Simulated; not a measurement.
# The substitutional impurity P_O in MgO (Fm-3m) at charge 0, part 2 of 2

How does the lattice of MgO (Fm-3m) respond to P_O at charge 0, and which states lie at the filling edge? The model is a cell of 54 host atoms with 1 O taken out and 1 P put in.

Plane-wave PAW DFT, r2SCAN; relaxation and single points of a defect supercell.

So far: Starting point; Geometry, r2SCAN.

### Step 2. Geometry, r2SCAN (continued)

Level of this step: plane-wave PAW DFT, r2SCAN; relaxation of all atoms of a defect supercell; PAW set soft_1.

The steps of the relaxation (22 of 23):

| step | energy less that of the first step (eV) | largest force component (eV/Å) |
| --- | --- | --- |
| 1 | 0.0000 | 4.9690 |
| 2 | -2.5300 | 1.2922 |
| 3 | -2.6357 | 2.2185 |
| 4 | -3.1587 | 0.3149 |
| 5 | -3.1950 | 0.1013 |
| 6 | -3.1997 | 0.0325 |
| 7 | -3.2000 | 0.0119 |
| 8 | -3.2001 | 0.0039 |
| 9 | -3.2001 | 0.0020 |
| 10 | -3.2001 | 0.0019 |
| 11 | -3.2001 | 0.0028 |
| 13 | -3.2002 | 0.0172 |
| 14 | -3.2004 | 0.0231 |
| 15 | -3.2007 | 0.0237 |
| 16 | -3.2007 | 0.0485 |
| 17 | -3.2007 | 0.0237 |
| 18 | -3.2007 | 0.0486 |
| 19 | -3.2013 | 0.0257 |
| 20 | -3.2020 | 0.0365 |
| 21 | -3.2024 | 0.0393 |
| 22 | -3.2031 | 0.0234 |
| 23 | -3.2032 | 0.0070 |

Relaxation steps 16, 18 were tried and not accepted.

The atoms that moved most (Å, from the sites as typed, ahead of the random displacement):

| atom | dx | dy | dz | length |
| --- | --- | --- | --- | --- |
| Mg45 | -0.189 | -0.038 | -0.042 | 0.197 |
| Mg35 | 0.189 | 0.038 | 0.041 | 0.197 |
| Mg51 | 0.041 | -0.025 | 0.180 | 0.187 |
| Mg29 | -0.041 | 0.025 | -0.180 | 0.186 |
| Mg33 | -0.037 | -0.179 | 0.025 | 0.185 |
| Mg47 | 0.038 | 0.179 | -0.025 | 0.185 |
| O22 | -0.055 | -0.001 | -0.051 | 0.075 |
| O34 | 0.055 | 0.002 | 0.051 | 0.075 |

The largest force component ends at 0.0070 eV/Å, within the tolerance of 0.02 eV/Å. The energy fell by 3.20 eV, counted from the randomly displaced start.

Neighbours of P28 at the end:

| atom | distance (Å) |
| --- | --- |
| Mg33 | 2.283 |
| Mg47 | 2.284 |
| Mg51 | 2.284 |
| Mg29 | 2.285 |
| Mg45 | 2.293 |
| Mg35 | 2.294 |
| O44 | 3.001 |
| O12 | 3.002 |
| O40 | 3.005 |
| O16 | 3.005 |
| O46 | 3.020 |
| O10 | 3.020 |
| O26 | 3.049 |
| O32 | 3.049 |
| O30 | 3.049 |
| O24 | 3.050 |

### Step 3. Single point

Defect states can disperse in a cell of this size, so the energy is taken again at a 2×2×2 shifted mesh, on the relaxed structure. This run also reports how far each state near the gap is spread, and the spin density at the nuclei.

The sampling is now a 2×2×2 shifted mesh.

The input, q0_M1.point/input.yaml:

```yaml
crystal:
  checkpoint: "../q0_M1.relax.run"
  host: checkpoint
basis:
  ecutwfc: 500
  xc_grid: 2
hamiltonian:
  xc: r2scan
  pseudopotentials: { kind: paw, paw: { folder: soft_1 } }
kpoints:
  mp_grid: { grid: [2, 2, 2], shift: [0.5, 0.5, 0.5] }
magnetization:
  spin_polarized: true
  initial_magnetization: 1
  spin_locking: { lock_magnetization: hard }
scf:
  occupations: { method: fermi_dirac, width: 0.01 }
  max_iter: 100
output:
  forces: true
  eigenvalues: true
  charged_corrections:
    epsilon: 3.24
    static_epsilon: 10.37
    defect_position: [0.5, 0.5, 0.5]
  eigenstates: { localisation: true }
  populations: true
  efg: {}
checkpoint:
  read: "../q0_M1.relax.run"
  write: "../q0_M1.point.run"
  compress: false
  write_wavefunctions: false
  write_every: 100000
```

Started as:

```
> dft run input.yaml --threads 4 --pin off --max-ram 7536MiB --backend cpu --events-out ev --progress --plain --runs-dir out
```

Numbers of over 12 decimals in the logs are rounded to 6 here.

The log of the run:

```text
[...]
crystal.checkpoint: the structure is that of <dir>, a `relax` run, at its step 23: its result, under r2scan at a charge of 0 e; 54 atoms read, 0 with a starting moment; crystal.structure_sha256 for this input is
[...]
Crystal: 54 atoms, lattice volume = 502.776 Å³
Basis set: ecut = 500 eV, 12675 PW (Γ), exchange–correlation on 144×144×144 points (8 copies of the dense FFT grid, shifted against one another)
Bands: 270, of which v1, the nominal top of the filled ones, is band 216 counted from 1 (215 counted from 0)
Symmetry: 1 space group operations
[...]
k-points: 4 of 8 (time reversal used)
[...]
Stability of the state it starts from, as read at its close in the collinear treatment: not read, because the mixer in use, unlike msr1, does not test its closes by its own steps (another_mixer); its run was given moments
Starting moments: Σ|m| = 1 μB on 54 of 54 sites; this step starts from the density that it was given
[...]
SCF iter  13: F=-67637.229251 eV  HF=-67637.229251 eV  |F-HF|=1.31e-10  |Δ(HF+E_count)|=   6.34e-9  Δρ=5.89e-7 (↑5.16e-7 ↓5.89e-7)  dr2=4.24e-9  dr2_τ=9.21e-11  dr2_m=8.97e-11  M=1.000 μB ∫|m|=1.180 μB  ethr=2.43e-12  ⟨swp⟩=3.6  Hψ=5065  notcnv=0
SCF 1 converged in 13 iterations: F = -67637.229251 eV  dr2 = 4.24e-9
[...]
this state was not tested for a lower state beside it, because the mixer in use, unlike msr1, does not test its closes by its own steps (another_mixer; see scf.mixing.algorithm and scf.lower_state_search)
SCF converged after 13 iterations
Magnetization: 1.0000 μB (216.0000 up, 215.0000 down)
Absolute magnetization: 1.1756 μB (∫|ρ↑−ρ↓|, with the PAW one-centre terms)
[...]
Per-site moments (μB) at R_I (Å): [(-1.1772824404386313e-5, 0.851300), (0.00086212, 0.863312), (0.000541014, 0.856441), [... 51 left out ...]
Free energy (F): -67637.229251 eV
[...]
Internal energy: -67637.229251 eV  (E = F + TS)
E sigma→0 (E₀):  -67637.229251 eV
Fermi energy:    10.034600 (↑ 11.913637, ↓ 10.034600) eV
[...]
--- Forces (eV/Å), atoms counted from 1 ---
  atom   1  Mg    -0.00083915    -0.00062766     0.00174631
  atom   2  O     -0.01538238     0.01122902     0.00649855
  [... 9 atoms left out ...]
  atom  12  O     -0.03828715    -0.00060841     0.00041281
  [... 15 atoms left out ...]
  atom  28  P      0.00428969     0.00269684    -0.00385596
  atom  29  Mg     0.01680698     0.05145559    -0.04307183
  [... 3 atoms left out ...]
  atom  33  Mg     0.01317564    -0.03995836     0.05089562
  [... 1 atom left out ...]
  atom  35  Mg    -0.03251528    -0.01891041    -0.02285496
  [... 4 atoms left out ...]
  atom  40  O      0.04291241    -0.00367003    -0.00097275
  [... 3 atoms left out ...]
  atom  44  O      0.04180512     0.00037476    -0.00303065
  atom  45  Mg     0.03000293     0.02045870     0.02547192
  [... 1 atom left out ...]
  atom  47  Mg    -0.01557844     0.03871810    -0.05122817
  [... 3 atoms left out ...]
  atom  51  Mg    -0.01950018    -0.05019131     0.04510554
  [... 3 atoms left out ...]
  max |Σ_I F_I| component: 8.86e-3 eV/Å
--- PAW observables at the nuclei: V_zz in 10²¹ V/m², potentials from the cell's mean, atoms counted from 1 ---
  [... 22 lines on atoms farther from the defect left out ...]
  atom  12  O  V_zz =    +0.728650   η = 0.5283   by run symmetry: allowed
            electrostatic potential = -624.504211 V   contact ρ = 2153.776868 e/Å³   contact ρ_s (e/Å³): all electrons +0.239425, valence +0.323753
  [... 30 lines on atoms farther from the defect left out ...]
  atom  28  P  V_zz =   +20.498338   η = 0.0067   by run symmetry: allowed
[...]
atom  29  Mg V_zz =    -2.324571   η = 0.0440   by run symmetry: allowed
[...]
atom  33  Mg V_zz =    -2.406553   η = 0.0427   by run symmetry: allowed
[...]
atom  35  Mg V_zz =    -2.046429   η = 0.0479   by run symmetry: allowed
[...]
atom  40  O  V_zz =    +0.789669   η = 0.3421   by run symmetry: allowed
[...]
atom  44  O  V_zz =    +0.728371   η = 0.5315   by run symmetry: allowed
[...]
atom  45  Mg V_zz =    -2.053418   η = 0.0483   by run symmetry: allowed
[...]
atom  47  Mg V_zz =    -2.404636   η = 0.0430   by run symmetry: allowed
[...]
atom  51  Mg V_zz =    -2.332105   η = 0.0447   by run symmetry: allowed
[...]
--- Band table (eV; the first three rows and the last of 8) ---
[...]
[... further k-points left out ...]
--- Löwdin populations: 54 sites ---
  site symbol       q [e]    m [muB]
     0     Mg      8.4237    -0.0000
     1      O      7.4245     0.0010
  [... 9 atoms left out ...]
    11      O      7.4017     0.0476
  [... 15 atoms left out ...]
    27      P      6.5284     0.7578
    28     Mg      8.4444    -0.0013
  [... 3 atoms left out ...]
    32     Mg      8.4446    -0.0017
  [... 1 atom left out ...]
    34     Mg      8.4430    -0.0000
  [... 4 atoms left out ...]
    39      O      7.4034     0.0446
  [... 3 atoms left out ...]
    43      O      7.4017     0.0477
    44     Mg      8.4430    -0.0000
  [... 1 atom left out ...]
    46     Mg      8.4446    -0.0017
  [... 3 atoms left out ...]
    50     Mg      8.4444    -0.0013
  [... 3 atoms left out ...]
  spilling = 0.008567 (of n_electrons = 431.000000)
```

Run time: 3.3 min. Hardware: 4 threads of Arm Neoverse V1, shared host; peak memory 3.8 GiB; 12 min of CPU time.

Under r2SCAN at a 2×2×2 shifted mesh the largest force component on this structure is 0.06 eV/Å.

States next to the filling edge at the first k-point, on the run's own zero (eigenstates.tsv). The participation number counts the atoms that a state is spread over, of 54; bands count from 0.

| spin | band | energy (eV) | occupation | participation | largest share on | share |
| --- | --- | --- | --- | --- | --- | --- |
| down | 209 | 7.528 | 1.00 | 20.0 | O10 | 0.08 |
| down | 210 | 7.531 | 1.00 | 19.8 | O54 | 0.08 |
| down | 211 | 7.717 | 1.00 | 27.1 | O4 | 0.05 |
| down | 212 | 7.718 | 1.00 | 26.3 | O36 | 0.06 |
| down | 213 | 9.579 | 1.00 | 4.0 | P28 | 0.48 |
| down | 214 | 9.816 | 1.00 | 4.1 | P28 | 0.46 |
| down | 215 | 10.591 | 0.00 | 3.7 | P28 | 0.50 |
| down | 216 | 14.213 | 0.00 | 52.7 | O6 | 0.02 |
| down | 217 | 16.027 | 0.00 | 53.0 | O2 | 0.03 |
| down | 218 | 16.462 | 0.00 | 45.7 | P28 | 0.05 |
| down | 219 | 16.552 | 0.00 | 41.5 | P28 | 0.06 |
| up | 210 | 7.518 | 1.00 | 20.3 | O54 | 0.08 |
| up | 211 | 7.678 | 1.00 | 26.7 | O36 | 0.05 |
| up | 212 | 7.708 | 1.00 | 25.1 | O36 | 0.07 |
| up | 213 | 9.044 | 1.00 | 4.7 | P28 | 0.42 |
| up | 214 | 9.389 | 1.00 | 4.1 | P28 | 0.47 |
| up | 215 | 9.625 | 1.00 | 4.2 | P28 | 0.46 |
| up | 216 | 14.202 | 0.00 | 52.7 | O6 | 0.02 |
| up | 217 | 16.010 | 0.00 | 52.6 | P28 | 0.03 |
| up | 218 | 16.401 | 0.00 | 39.3 | P28 | 0.08 |
| up | 219 | 16.472 | 0.00 | 35.5 | P28 | 0.08 |
| up | 220 | 16.480 | 0.00 | 35.7 | P28 | 0.09 |

Under r2SCAN at the first k-point of a 2×2×2 shifted mesh, the highest filled state is spin down, spread over 4 of 54 atoms, and the lowest empty one, 0.78 eV above it, is spin down, spread over 4 of 54 atoms.

Löwdin populations of the atoms near the centre, and their excess over far atoms of the same element, which can also hold differences between inequivalent host sites (the log counts sites from 0):

| atom | distance from the centre (Å) | electrons | excess |
| --- | --- | --- | --- |
| P28 | 0.00 | 6.528 | - |
| Mg33 | 2.28 | 8.445 | 0.011 |
| Mg29 | 2.28 | 8.444 | 0.010 |
| Mg47 | 2.28 | 8.445 | 0.011 |
| Mg51 | 2.29 | 8.444 | 0.010 |
| Mg45 | 2.29 | 8.443 | 0.009 |
| Mg35 | 2.29 | 8.443 | 0.009 |
| O12 | 3.00 | 7.402 | -0.025 |

The largest moments in the atoms' spheres: P28 0.35, O44 0.05, O12 0.05, O40 0.05, O16 0.05, O10 0.03 μB.

Contact couplings A = (2/3) μ0 ge μB gN μN ρs / (2S h), for each element's most abundant magnetic isotope:

| atom | isotope | distance from the centre (Å) | contact spin density (e/Å³) | A (MHz) |
| --- | --- | --- | --- | --- |
| P28 | 31P | 0.00 | 0.314 | 84.4 |
| O44 | 17O | 3.00 | 0.240 | -21.6 |
| O12 | 17O | 3.00 | 0.239 | -21.5 |
| O40 | 17O | 3.00 | 0.219 | -19.7 |
| O16 | 17O | 3.01 | 0.219 | -19.7 |
| O10 | 17O | 3.02 | 0.164 | -14.7 |
| O46 | 17O | 3.02 | 0.164 | -14.7 |
| Mg45 | 25Mg | 2.29 | 0.175 | -7.1 |
| Mg35 | 25Mg | 2.29 | 0.175 | -7.1 |
| Mg51 | 25Mg | 2.29 | 0.0926 | -3.8 |

From the caveats of place-levels on the r2SCAN run of this state at a 2×2×2 shifted mesh, each cut to its opening words:

- charge 0 (1 μB): its alignment with the host at atomic sites is doubtful: the cell is too small to show whether the defect's potential has decayed: take a larger one
- charge 0 (1 μB): flagged: stability check not made

### Step 4. Outcome

- charge: 0
- total moment: 1.00 μB, locked in the input
- energy gained in the first finished relaxation of this state as set up: 3.20 eV, from the randomly displaced start
- largest displacement from the ideal sites: 0.20 Å
- neighbours of P28: Mg 2.28, Mg 2.28, Mg 2.28, Mg 2.28, Mg 2.29, Mg 2.29 Å
- move of P28 off its site: 0.00 Å
- highest filled state at the first k-point: spin down, spread over 4 of 54 atoms
- lowest empty state at the first k-point: 0.78 eV above it, spin down, spread over 4 of 54 atoms
- largest moment in an atom's sphere: 0.35 μB on P28
- largest contact hyperfine coupling: 84 MHz (31P, P28)

**Reading.** At charge 0 the cell relaxes by 3.20 eV from its start (a figure that depends in part on that start) in its first finished relaxation; after the last one (r2SCAN) atoms stand up to 0.20 Å from the ideal sites; at the first k-point the highest filled state is spread over 4 of 54 atoms and the lowest empty one lies 0.78 eV above it. place-levels (r2SCAN) holds charge 0 at 1 μB, and puts (+1/0) at 1.50 eV and (0/−1) at 2.60 eV above the valence top, with a gap of 5.68 eV. The energy fell by 3.203 eV from the randomly displaced start; against the sites as typed, Mg45 ends farthest off, by 0.20 Å. Limits: the images are only 8.9 Å apart; r2SCAN makes the gap too small and tends to spread out bound carriers.

[Logs are printed without paths, hosts, clocks, repeated set-up lines and the standing remarks that a program may print on its own settings, such as how far it seeks lower states.]

[Hosts, paths, dates, database ids (printed as entryN), source tags and the programs' standing remarks are cut or masked in the printed files.]

[A defect's name tells the site on which it was built; relaxed atoms can leave that site.]

[For some hosts the program warned that the k-mesh of the response run may be too coarse for force constants and the static dielectric constant; such warnings are not shown here.]
